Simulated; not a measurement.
# V_Ca (0) in a 24-atom cell of CaO (Fm-3m)

Aim: the structure, spin and electronic states of V_Ca in CaO (Fm-3m) with charge 0. The model is a cell of 24 host atoms with 1 Ca taken out.

Method: plane-wave PAW DFT, r2SCAN; relaxation and single points of a defect supercell.

### Step 1. Set-up

The cell holds 23 atoms: 11 Ca and 12 O. Its edges and angles: a = 6.782 Å, b = 6.782 Å, c = 10.173 Å, α = 60.0°, β = 60.0°, γ = 60.0°. It derives from CaO (space group Fm-3m). Nearest the centre at fractional (0.500, 0.500, 0.667): O16 at 2.40 Å, O10 at 2.40 Å, O22 at 2.40 Å, O6 at 2.40 Å, O18 at 2.40 Å, O12 at 2.40 Å, Ca9 at 3.39 Å, Ca5 at 3.39 Å.

As a file:

```xyz
23
Lattice="0.0000 4.7954 4.7954 4.7954 0.0000 4.7954 7.1931 7.1931 0.0000" Properties=species:S:1:pos:R:3 pbc="T T T"
Ca    0.0000    0.0000    0.0000
O     2.3977    2.3977    2.3977
Ca    2.3977    2.3977    0.0000
O     4.7954    4.7954    2.3977
Ca    4.7954    4.7954    0.0000
O     7.1931    7.1931    2.3977
Ca    2.3977    0.0000    2.3977
O     4.7954    2.3977    4.7954
Ca    4.7954    2.3977    2.3977
O     7.1931    4.7954    4.7954
Ca    7.1931    4.7954    2.3977
O     9.5908    7.1931    4.7954
Ca    0.0000    2.3977    2.3977
O     2.3977    4.7954    4.7954
Ca    2.3977    4.7954    2.3977
O     4.7954    7.1931    4.7954
Ca    4.7954    7.1931    2.3977
O     7.1931    9.5908    4.7954
Ca    2.3977    2.3977    4.7954
O     4.7954    4.7954    7.1931
Ca    4.7954    4.7954    4.7954
O     7.1931    7.1931    7.1931
O     9.5908    9.5908    7.1931
```

The host's dielectric constants go in as inputs: 3.85 for the electrons alone, 16.67 with the ions, computed on the host (DFPT, PBEsol, on the r2SCAN cell), and a cell off the functional's own equilibrium shifts the ionic part.

The cell's shortest repeat is 6.8 Å.

The total moment is held at 2 μB.

### Step 2. Relaxing the atoms, r2SCAN

Random displacements of about 0.05 Å break the site symmetry at the start, so that the relaxation can reach a distorted minimum if there is one. Forces are taken at one point at (¼, ¼, ¼). The moment is locked at 2 μB to get this spin state; other moments, where tried, are runs of their own.

Input file q0_M2.relax/input.yaml:

```yaml
crystal:
  lattice:
    - [0.0, 2.39769239, 2.39769239]
    - [2.39769239, 0.0, 2.39769239]
    - [2.39769239, 2.39769239, 0.0]
  atoms:
    - { symbol: Ca, position: [0.0, 0.0, 0.0] }
    - { symbol: O, position: [0.5, 0.5, 0.5] }
  supercell: [2, 2, 3]
  defects: [{ vacancy: 22 }]
basis:
  ecutwfc: 500
  xc_grid: 2
hamiltonian:
  xc: r2scan
  pseudopotentials: { kind: paw, paw: { folder: soft_1 } }
kpoints:
  mp_grid: { grid: [1, 1, 1], shift: [0.25, 0.25, 0.25] }
magnetization:
  spin_polarized: true
  initial_magnetization: 2
  spin_locking: { lock_magnetization: hard }
scf:
  occupations: { method: fixed }
  max_iter: 60
output:
  forces: true
  charged_corrections: { epsilon: 3.85, static_epsilon: 16.67 }
relax:
  f_tol: 0.02
  max_steps: 80
  random_displacement: { amplitude: 0.05, seed: 1065 }
checkpoint:
  write: "../q0_M2.relax.run"
  compress: false
  write_wavefunctions: true
  write_every: 100000
```

Command:

```bash
$ dft run input.yaml --threads 4 --pin off --max-ram 7536MiB --backend cpu --events-out ev --progress --plain --runs-dir out
```

Numbers of over 12 decimals in the logs are rounded to 6 here.

Output:

```text
[... repeated set-up lines and file paths are left out, and long positions are rounded to six places ...]
Warning: This run holds its total moment fixed (magnetization.spin_locking.lock_magnetization: hard) and mixes its density by anderson or broyden (scf.mixing.algorithm, typed or taken by auto). [...]
Engine: dft, x86_64-unknown-linux-gnu
Pseudopotentials: kind: paw
Pseudopotential: Ca, paw, valence charge 10, recommended cutoff 500 eV (meta_gga), soft_1/Ca.paw
Pseudopotential: O, paw, valence charge 6, recommended cutoff 500 eV (meta_gga), soft_1/O.paw
Functional definition: r2SCAN
  parameter k0 = 0.174
  parameter k1 = 0.065
  parameter a1 = 4.9479
  exchange = r2scan_x(k0 = k0, k1 = k1, a1 = a1)
  correlation = r2scan_c
Crystal: 23 atoms, lattice volume = 330.820 Å³
Basis set: ecut = 500 eV, 8407 PW (Γ), exchange–correlation on 100×100×150 points (8 copies of the dense FFT grid, shifted against one another)
Bands: 115, of which v1, the nominal top of the filled ones, is band 91 counted from 1 (90 counted from 0)
Symmetry: 1 space group operations
k-points: 1
Non-local potential: Ca, projectors of the file, l = 0: 3, l = 1: 2, l = 2: 2
Non-local potential: O, projectors of the file, l = 0: 2, l = 1: 2, l = 2: 1
PAW form: soft (Blöchl's): semilocal exchange-correlation on the pseudo side does not see the compensation charge
PAW frozen core: Ca, regenerated for the run's functional (the file was generated under x = pbe(κ = 0.804, μ = 0.219515), c = pbe(β = 0.066725))
PAW frozen core: O, regenerated for the run's functional (the file was generated under x = pbe(κ = 0.804, μ = 0.219515), c = pbe(β = 0.066725))
PAW one-centre angular grid: Ca, 302 points (default); XC on 160 Gauss nodes
PAW one-centre angular grid: O, 302 points (default); XC on 160 Gauss nodes
Initial density: superposition of atomic densities (chi_scale 0.1, normalization cell, long waves kept (reshape's long-wave potential 0.29 eV rms))
Starting moments: Σ|m| = 2 μB on 23 of 23 sites
Initial wavefunctions: pseudopotential atomic-orbital guess
Functional: x = r2scan, c = r2scan; τ floored in thin density (d = 2e-4 eV/Å³)
SCF iter   1: F=—  HF=-26901.900188 eV  |F-HF|=—  |Δ(HF+E_count)|=         —  Δρ=5.77e-2 (↑4.23e-2 ↓5.77e-2)  dr2=3.58e1  dr2_τ=2.18e-1  dr2_m=5.00e-1  M=2.000 μB ∫|m|=2.103 μB  β_m=1.20  ethr=3.10e-3  ⟨swp⟩=8.0  Hψ=992  notcnv=0  defer=40
preconditioner: auto → Resta (q_TF=auto, 2.470 Å⁻¹)  ε∞=3.1  [insulator: Δε(μ)=0.076 eV  Ē_g=17.671 eV  n_scr=84 (ndim 8)  ℏωp=25.8 eV  f_vac=0.003  ε∞_Penn≈3.1]
spin=Collinear: Resta preconditioning applied to the charge; magnetization (m = ρ↑ − ρ↓) channel mixes plain (no charge-response kernel on spin).
SCF iter   2: F=—  HF=-26897.050567 eV  |F-HF|=—  |Δ(HF+E_count)|=    4.85e0  Δρ=2.06e-2 (↑1.98e-2 ↓2.06e-2)  dr2=6.71e0  dr2_τ=1.25e-1  dr2_m=2.84e-2  M=2.000 μB ∫|m|=2.272 μB  β_m=1.20  ethr=3.10e-3  ⟨swp⟩=4.0  Hψ=533  notcnv=0  defer=40  κ⁻¹=1.0e0(r=1)
SCF iter   3: F=—  HF=-26896.553495 eV  |F-HF|=—  |Δ(HF+E_count)|=   4.97e-1  Δρ=2.00e-2 (↑1.28e-2 ↓2.00e-2)  dr2=3.77e0  dr2_τ=4.44e-2  dr2_m=1.97e-1  M=2.000 μB ∫|m|=2.331 μB  β_m=1.20  ethr=3.10e-3  ⟨swp⟩=3.0  Hψ=386  notcnv=0  defer=40  κ⁻¹=1.2e-1(r=2)
SCF iter   4: F=—  HF=-26896.652110 eV  |F-HF|=—  |Δ(HF+E_count)|=   9.86e-2  Δρ=1.03e-2 (↑1.03e-2 ↓1.02e-2)  dr2=1.78e0  dr2_τ=1.45e-2  dr2_m=3.39e-3  M=2.000 μB ∫|m|=2.315 μB  β_m=1.20  ethr=2.07e-3  ⟨swp⟩=2.0  Hψ=233  notcnv=0  defer=43  κ⁻¹=2.7e-2(r=3)
SCF iter   5: F=—  HF=-26897.047292 eV  |F-HF|=—  |Δ(HF+E_count)|=   3.95e-1  Δρ=2.99e-2 (↑5.31e-3 ↓2.99e-2)  dr2=4.62e0  dr2_τ=8.30e-2  dr2_m=6.45e-1  M=2.000 μB ∫|m|=2.438 μB  β_m=1.20  ethr=9.78e-4  ⟨swp⟩=3.5  Hψ=411  notcnv=0  defer=42  κ⁻¹=7.0e-3(r=4)
SCF iter   6: F=—  HF=-26896.919196 eV  |F-HF|=—  |Δ(HF+E_count)|=   1.28e-1  Δρ=1.71e-2 (↑4.02e-3 ↓1.71e-2)  dr2=1.52e0  dr2_τ=2.50e-2  dr2_m=2.04e-1  M=2.000 μB ∫|m|=2.368 μB  β_m=1.20  ethr=9.78e-4  ⟨swp⟩=2.0  Hψ=253  notcnv=0  defer=44  κ⁻¹=6.2e-3(r=5)
SCF iter   7: F=—  HF=-26896.891839 eV  |F-HF|=—  |Δ(HF+E_count)|=   2.74e-2  Δρ=6.41e-3 (↑3.33e-3 ↓6.41e-3)  dr2=3.01e-1  dr2_τ=3.99e-3  dr2_m=2.00e-2  M=2.000 μB ∫|m|=2.343 μB  β_m=1.20  ethr=8.35e-4  ⟨swp⟩=1.5  Hψ=220  notcnv=0  defer=40  κ⁻¹=2.8e-3(r=6)
SCF iter   8: F=—  HF=-26896.922908 eV  |F-HF|=—  |Δ(HF+E_count)|=   3.11e-2  Δρ=1.02e-2 (↑2.17e-3 ↓1.02e-2)  dr2=5.17e-1  dr2_τ=9.74e-3  dr2_m=7.51e-2  M=2.000 μB ∫|m|=2.354 μB  β_m=1.20  ethr=1.65e-4  ⟨swp⟩=2.0  Hψ=250  notcnv=0  defer=44  κ⁻¹=1.1e-3(r=7)
SCF iter   9: F=—  HF=-26896.915608 eV  |F-HF|=—  |Δ(HF+E_count)|=   7.30e-3  Δρ=6.46e-3 (↑1.94e-3 ↓6.46e-3)  dr2=2.21e-1  dr2_τ=3.83e-3  dr2_m=2.66e-2  M=2.000 μB ∫|m|=2.348 μB  β_m=1.20  ethr=1.65e-4  ⟨swp⟩=1.5  Hψ=196  notcnv=0  defer=44  κ⁻¹=3.3e-4(r=8)
SCF iter  10: F=—  HF=-26896.916815 eV  |F-HF|=—  |Δ(HF+E_count)|=   1.21e-3  Δρ=4.22e-3 (↑1.20e-3 ↓4.22e-3)  dr2=1.04e-1  dr2_τ=1.63e-3  dr2_m=1.17e-2  M=2.000 μB ∫|m|=2.346 μB  β_m=1.20  ethr=1.21e-4  ⟨swp⟩=2.0  Hψ=231  notcnv=0  defer=44  κ⁻¹=3.7e-4(r=8)
SCF iter  11: F=—  HF=-26896.919868 eV  |F-HF|=—  |Δ(HF+E_count)|=   3.05e-3  Δρ=5.29e-3 (↑6.30e-4 ↓5.29e-3)  dr2=1.59e-1  dr2_τ=2.28e-3  dr2_m=2.05e-2  M=2.000 μB ∫|m|=2.348 μB  β_m=1.20  ethr=5.73e-5  ⟨swp⟩=2.5  Hψ=227  notcnv=0  defer=44  κ⁻¹=2.4e-4(r=8)
SCF iter  12: F=—  HF=-26896.917377 eV  |F-HF|=—  |Δ(HF+E_count)|=   2.49e-3  Δρ=1.44e-3 (↑3.97e-4 ↓1.44e-3)  dr2=1.15e-2  dr2_τ=2.15e-4  dr2_m=1.45e-3  M=2.000 μB ∫|m|=2.347 μB  β_m=1.20  ethr=5.73e-5  ⟨swp⟩=2.0  Hψ=206  notcnv=0  defer=44  κ⁻¹=2.0e-4(r=8)
SCF iter  13: F=—  HF=-26896.917588 eV  |F-HF|=—  |Δ(HF+E_count)|=   2.12e-4  Δρ=9.17e-4 (↑2.89e-4 ↓9.17e-4)  dr2=4.58e-3  dr2_τ=7.21e-5  dr2_m=6.11e-4  M=2.000 μB ∫|m|=2.346 μB  β_m=1.20  ethr=6.33e-6  ⟨swp⟩=2.0  Hψ=198  notcnv=0  defer=44  κ⁻¹=2.5e-4(r=8)
SCF iter  14: F=—  HF=-26896.917935 eV  |F-HF|=—  |Δ(HF+E_count)|=   3.46e-4  Δρ=6.92e-4 (↑1.89e-4 ↓6.92e-4)  dr2=2.76e-3  dr2_τ=4.57e-5  dr2_m=3.46e-4  M=2.000 μB ∫|m|=2.346 μB  β_m=1.20  ethr=2.51e-6  ⟨swp⟩=1.5  Hψ=240  notcnv=0  defer=43  κ⁻¹=2.1e-4(r=8)
SCF iter  15: F=—  HF=-26896.918011 eV  |F-HF|=—  |Δ(HF+E_count)|=   7.65e-5  Δρ=3.55e-4 (↑1.51e-4 ↓3.55e-4)  dr2=7.64e-4  dr2_τ=1.19e-5  dr2_m=7.07e-5  M=2.000 μB ∫|m|=2.345 μB  β_m=1.20  ethr=1.52e-6  ⟨swp⟩=1.0  Hψ=194  notcnv=0  defer=43  κ⁻¹=2.0e-5(r=8)
SCF iter  16: F=—  HF=-26896.918095 eV  |F-HF|=—  |Δ(HF+E_count)|=   8.42e-5  Δρ=3.36e-4 (↑1.09e-4 ↓3.36e-4)  dr2=5.98e-4  dr2_τ=1.15e-5  dr2_m=7.68e-5  M=2.000 μB ∫|m|=2.346 μB  β_m=1.20  ethr=4.20e-7  ⟨swp⟩=2.0  Hψ=256  notcnv=0  defer=43  κ⁻¹=3.2e-5(r=8)
[...]
SCF iter   8: F=—  HF=-26897.952065 eV  |F-HF|=—  |Δ(HF+E_count)|=   9.33e-6  Δρ=5.85e-5 (↑2.27e-5 ↓5.85e-5)  dr2=2.04e-5  dr2_τ=3.24e-7  dr2_m=1.95e-6  M=2.000 μB ∫|m|=2.378 μB  β_m=1.20  ethr=1.38e-7  ⟨swp⟩=1.0  Hψ=196  notcnv=0  defer=34  κ⁻¹=1.3e-5(r=7)
SCF iter   9: F=—  HF=-26897.952120 eV  |F-HF|=—  |Δ(HF+E_count)|=   5.55e-5  Δρ=2.46e-5 (↑1.03e-5 ↓2.46e-5)  dr2=3.60e-6  dr2_τ=6.27e-8  dr2_m=3.51e-7  M=2.000 μB ∫|m|=2.378 μB  β_m=1.20  ethr=1.12e-8  ⟨swp⟩=2.0  Hψ=242  notcnv=0  defer=34  κ⁻¹=6.7e-6(r=8)
SCF iter  10: F=—  HF=-26897.952121 eV  |F-HF|=—  |Δ(HF+E_count)|=   1.99e-7  Δρ=1.76e-5 (↑6.61e-6 ↓1.76e-5)  dr2=1.79e-6  dr2_τ=2.94e-8  dr2_m=1.84e-7  M=2.000 μB ∫|m|=2.378 μB  β_m=1.20  ethr=1.98e-9  ⟨swp⟩=1.0  Hψ=196  notcnv=0  defer=34  κ⁻¹=2.8e-5(r=8)
SCF iter  11: F=—  HF=-26897.952121 eV  |F-HF|=—  |Δ(HF+E_count)|=   1.44e-7  Δρ=6.34e-6 (↑3.46e-6 ↓6.34e-6)  dr2=2.32e-7  dr2_τ=4.99e-9  dr2_m=2.15e-8  M=2.000 μB ∫|m|=2.378 μB  β_m=1.20  ethr=9.85e-10  ⟨swp⟩=1.5  Hψ=224  notcnv=0  defer=34  κ⁻¹=3.3e-6(r=8)
SCF iter  12: F=—  HF=-26897.952121 eV  |F-HF|=—  |Δ(HF+E_count)|=   2.21e-8  Δρ=3.18e-6 (↑2.36e-6 ↓3.18e-6)  dr2=6.18e-8  dr2_τ=1.66e-9  dr2_m=4.14e-9  M=2.000 μB ∫|m|=2.378 μB  β_m=1.20  ethr=5.49e-11  ⟨swp⟩=3.0  Hψ=509  notcnv=0  κ⁻¹=6.2e-6(r=8)
SCF iter  13: F=-26897.952121 eV  HF=-26897.952121 eV  |F-HF|=2.46e-9  |Δ(HF+E_count)|=   1.90e-8  Δρ=1.23e-6 (↑1.11e-6 ↓1.23e-6)  dr2=8.08e-9  dr2_τ=2.67e-10  dr2_m=2.34e-10  M=2.000 μB ∫|m|=2.378 μB  ethr=3.39e-11  ⟨swp⟩=3.0  Hψ=485  notcnv=0
SCF 4 converged in 13 iterations: F = -26897.952121 eV  dr2 = 8.08e-9
relax step   4: F+E_penalty+E_count = -26897.95212078 eV  Δ(F+E_penalty+E_count) = -2.308e-3 eV  max|allowed force component| = 1.462e-2 eV/Å  Δτ_max = 0.0093 Å  (13 SCF iters, accepted)
NSCF: frozen V_eff on 1 k-points
the band table was solved once a step of the walk had ended and its energy, with any forces and stress, was formed, with the checks that follow a solve (1270 applications of the Hamiltonian). They found nothing against the state; [...]
iter 1 solved again at ethr=4.47e-12 eV; its pass at ethr=3.10e-3 eV (dr2=8.14e-9 eV) is discarded
SCF iter   1: F=—  HF=-26897.952121 eV  |F-HF|=—  |Δ(HF+E_count)|=         —  Δρ=1.23e-6 (↑1.11e-6 ↓1.23e-6)  dr2=8.09e-9  dr2_τ=2.68e-10  dr2_m=2.34e-10  M=2.000 μB ∫|m|=2.378 μB  β_m=1.20  ethr=4.47e-12  ⟨swp⟩=1.0  Hψ=644  notcnv=0
SCF iter   2: F=-26897.952121 eV  HF=-26897.952121 eV  |F-HF|=2.50e-9  |Δ(HF+E_count)|=   1.81e-9  Δρ=8.41e-7 (↑7.97e-7 ↓8.41e-7)  dr2=3.63e-9  dr2_τ=1.39e-10  dr2_m=1.36e-10  M=2.000 μB ∫|m|=2.378 μB  ethr=4.45e-12  ⟨swp⟩=2.0  Hψ=398  notcnv=0
SCF 5 converged in 2 iterations: F = -26897.952121 eV  dr2 = 3.63e-9
NSCF: frozen V_eff on 1 k-points
the band table was solved once a step of the walk had ended and its energy, with any forces and stress, was formed, with the checks that follow a solve (926 applications of the Hamiltonian). They found nothing against the state; [...]
SCF converged after 2 iterations
Stability not checked: this state was not tested for a lower state beside it, because the mixer in use, unlike msr1, does not test its closes by its own steps (another_mixer; see scf.mixing.algorithm and scf.lower_state_search)
Magnetization: 2.0000 μB (92.0000 up, 90.0000 down)
Absolute magnetization: 2.3799 μB (∫|ρ↑−ρ↓|, with the PAW one-centre terms)
Spin contamination: 0.0131 ħ² per cell (⟨S²⟩ above its minimum at these occupations)
Per-site moments (μB) at R_I (Å): [(0.000888398, 0.936600), (0.065650, 0.977078), (0.000851492, 0.935982), [... 20 left out ...]
Free energy (F): -26897.952121 eV
Harris-Foulkes:  -26897.952121 eV  (|F-HF|=2.50e-9)
Internal energy: -26897.952121 eV  (E = F + TS)
E sigma→0 (E₀):  -26897.952121 eV
Fermi energy:    6.352233 (↑ 6.131145, ↓ 6.352233) eV
--- Per-component energies (eV) ---
  E_band       = -1411.960735
  E_kinetic    = 4856.215782
  E_local      = -11131.284612  (includes V_loc(G=0)·N_el)
  E_nonlocal   = 1607.616823
  E_hartree    = 3795.016904
  E_xc         = -2268.197218
  E_vxc        = -3232.445166  (∫ρ·V_xc dr)
  E_paw        = -11556.829839  (= ΣΔE_a)
  E_vpaw       = -1302.228758  (= ΣTr[D̂ρ^β])
  E_aug_tail   = 0.003153  (compensation charges beyond the density's cutoff)
  E_vtau       = 200.128492  (kinetic-family band-sum trace: ∫τ·v_τ [+ j·A + Jᵃ·Aᵃ] dr)
  E_ewald      = -12197.682500
  E_core_change = -2.810614  (= ΣΔE_core)
  E_smearing   = -0.000000  (= −TS)
  E_closure    = 0.000000  (closes the sum)
  Σ components = -26897.952121   (vs F -26897.952121, Δ=0.00e0)
--- Forces (eV/Å), atoms counted from 1 ---
  atom   1  Ca    -0.01043067     0.00522204    -0.00647634
  atom   2  O      0.00026433    -0.00061252    -0.00351292
  atom   3  Ca    -0.00675143    -0.00064923     0.00248027
  atom   4  O     -0.00417675    -0.00566574     0.00876998
  atom   5  Ca     0.00909163     0.00888493     0.00083445
  atom   6  O      0.00066957    -0.00175922     0.00281437
  atom   7  Ca     0.00419400    -0.00949257     0.00003978
  atom   8  O      0.01388214     0.00426038    -0.01019101
  atom   9  Ca     0.00149828     0.01238379     0.00301423
  atom  10  O     -0.00751798    -0.00613377    -0.00005878
  atom  11  Ca    -0.00407358    -0.00621583     0.00040601
  atom  12  O      0.00588339     0.00120275    -0.00252125
  atom  13  Ca    -0.01120090     0.00671074     0.00954874
  atom  14  O      0.00488983     0.00863952     0.00119311
  atom  15  Ca     0.00799334     0.00385705     0.00486185
  atom  16  O     -0.00262214    -0.00860885     0.00572064
  atom  17  Ca    -0.00320581    -0.00525496    -0.00366933
  atom  18  O      0.00351469     0.00212506    -0.00757993
  atom  19  Ca    -0.00040017    -0.00785732     0.00699916
  atom  20  O     -0.00485593     0.00378221    -0.00028571
  atom  21  Ca    -0.00231457    -0.00723732    -0.01468004
  atom  22  O     -0.00540509    -0.00148279     0.00528702
  atom  23  O      0.00777020     0.00732512    -0.00426629
  max |Σ_I F_I| component: 3.42e-3 eV/Å
--- Band table (eV) ---
  k-point 0 ↑: bands = ["-32.5774", "-32.5396", "-32.5272", "-32.5203", [... 107 left out ...] "14.8763", "14.9236", "14.9852", "15.0399"]
  k-point 0 ↓: bands = ["-32.5859", "-32.5481", "-32.5357", "-32.5295", [... 107 left out ...] "14.9339", "14.9381", "15.0030", "15.1117"]
--- Relaxed structure (4 steps of the walk, 4 accepted, 0 SCFs on fresh bases) ---
  F+E_penalty+E_count = -26897.95212078 eV   max|allowed force component| = 1.462e-2 eV/Å
  atoms:
    - { symbol: Ca, position: [-0.006149, -0.007710, 0.010992] }
    - { symbol: O, position: [0.253740, 0.251974, 0.161978] }
    - { symbol: Ca, position: [0.006160, 0.004326, 0.323761] }
    - { symbol: O, position: [0.248520, 0.246590, 0.502620] }
    - { symbol: Ca, position: [0.000161, -0.001843, 0.667027] }
    - { symbol: O, position: [0.232092, 0.230139, 0.848352] }
    - { symbol: Ca, position: [0.008348, 0.501782, -0.007033] }
    - { symbol: O, position: [0.255095, 0.743655, 0.166927] }
    - { symbol: Ca, position: [-0.008095, 0.494686, 0.341557] }
    - { symbol: O, position: [0.232771, 0.765582, 0.488100] }
    - { symbol: Ca, position: [0.000398, 0.498053, 0.667352] }
    - { symbol: O, position: [0.232845, 0.765626, 0.846373] }
    - { symbol: Ca, position: [0.503467, 0.006384, -0.006954] }
    - { symbol: O, position: [0.745368, 0.252986, 0.167134] }
    - { symbol: Ca, position: [0.496343, -0.009828, 0.341617] }
    - { symbol: O, position: [0.767533, 0.230715, 0.488134] }
    - { symbol: Ca, position: [0.500222, -0.001736, 0.667355] }
    - { symbol: O, position: [0.767692, 0.230926, 0.846268] }
    - { symbol: Ca, position: [0.500841, 0.498793, -0.005165] }
    - { symbol: O, position: [0.746328, 0.744764, 0.172601] }
    - { symbol: Ca, position: [0.499668, 0.497683, 0.340007] }
    - { symbol: O, position: [0.767963, 0.766137, 0.486488] }
    - { symbol: O, position: [0.751798, 0.749735, 0.831918] }
```

Elapsed: 35 s, on 4 threads of AMD EPYC 7B13 (Zen 3), shared host; peak memory 1 GiB; 2.2 min of CPU time.

Step by step:

```
step  energy less that of the first step (eV)  largest force component (eV/Å)
   1                                   0.0000                          1.5851
   2                                  -0.9432                          0.4343
   3                                  -1.0317                          0.0582
   4                                  -1.0340                          0.0146
```

The atoms that moved most (Å, from the sites as typed, ahead of the random displacement, the mean shift of all atoms taken out):

```
atom      dx      dy      dz  length
  O6   0.017   0.017  -0.173   0.175
 O16  -0.174  -0.006  -0.001   0.174
 O10  -0.007  -0.173   0.000   0.173
 O18   0.006   0.173   0.001   0.173
 O12   0.173   0.006   0.000   0.173
 O22  -0.016  -0.016   0.171   0.173
 Ca1   0.046   0.045  -0.059   0.087
 Ca3  -0.044  -0.044   0.058   0.085
```

Final coordinates:

```xyz
23
Lattice="0.0000 4.7954 4.7954 4.7954 0.0000 4.7954 7.1931 7.1931 0.0000" Properties=species:S:1:pos:R:3 pbc="T T T"
Ca    0.0421    0.0496   -0.0665
O     2.3734    2.3819    2.4251
Ca    2.3496    2.3584    0.0503
O     4.7979    4.8071    2.3742
Ca    4.7891    4.7987   -0.0081
O     7.2059    7.2152    2.2166
Ca    2.3556   -0.0106    2.4463
O     4.7668    2.4240    4.7894
Ca    4.8291    2.4180    2.3334
O     7.1822    4.6272    4.7875
Ca    7.1887    4.8022    2.3903
O     9.7595    7.2046    4.7881
Ca   -0.0194    2.3643    2.4449
O     2.4154    4.7765    4.7875
Ca    2.4101    4.8374    2.3330
O     4.6176    7.1918    4.7870
Ca    4.7920    7.1991    2.3904
O     7.1946    9.7686    4.7888
Ca    2.3548    2.3646    4.7936
O     4.8130    4.8205    7.1504
Ca    4.8323    4.8418    4.7827
O     7.1733    7.1820    7.3566
O     9.5793    9.5892    7.2004
```

The largest force component ends at 0.0146 eV/Å, within the tolerance of 0.02 eV/Å. The energy fell by 1.03 eV, counted from the randomly displaced start.

Neighbours of the ideal centre at the end:

```
atom  distance (Å)
 O22         2.561
 O10         2.566
 O12         2.566
 O16         2.576
 O18         2.576
  O6         2.579
Ca15         3.315
 Ca9         3.322
 Ca7         3.327
Ca21         3.332
Ca13         3.334
Ca19         3.337
```

(Part 1 of 2 ends here.)

[Logs are printed without paths, hosts, clocks, repeated set-up lines and the standing remarks that a program may print on its own settings, such as how far it seeks lower states.]

[Hosts, paths, dates, database ids (printed as entryN), source tags and the programs' standing remarks are cut or masked in the printed files.]

[A defect's name tells the site on which it was built; relaxed atoms can leave that site.]

[For some hosts the program warned that the k-mesh of the response run may be too coarse for force constants and the static dielectric constant; such warnings are not shown here.]
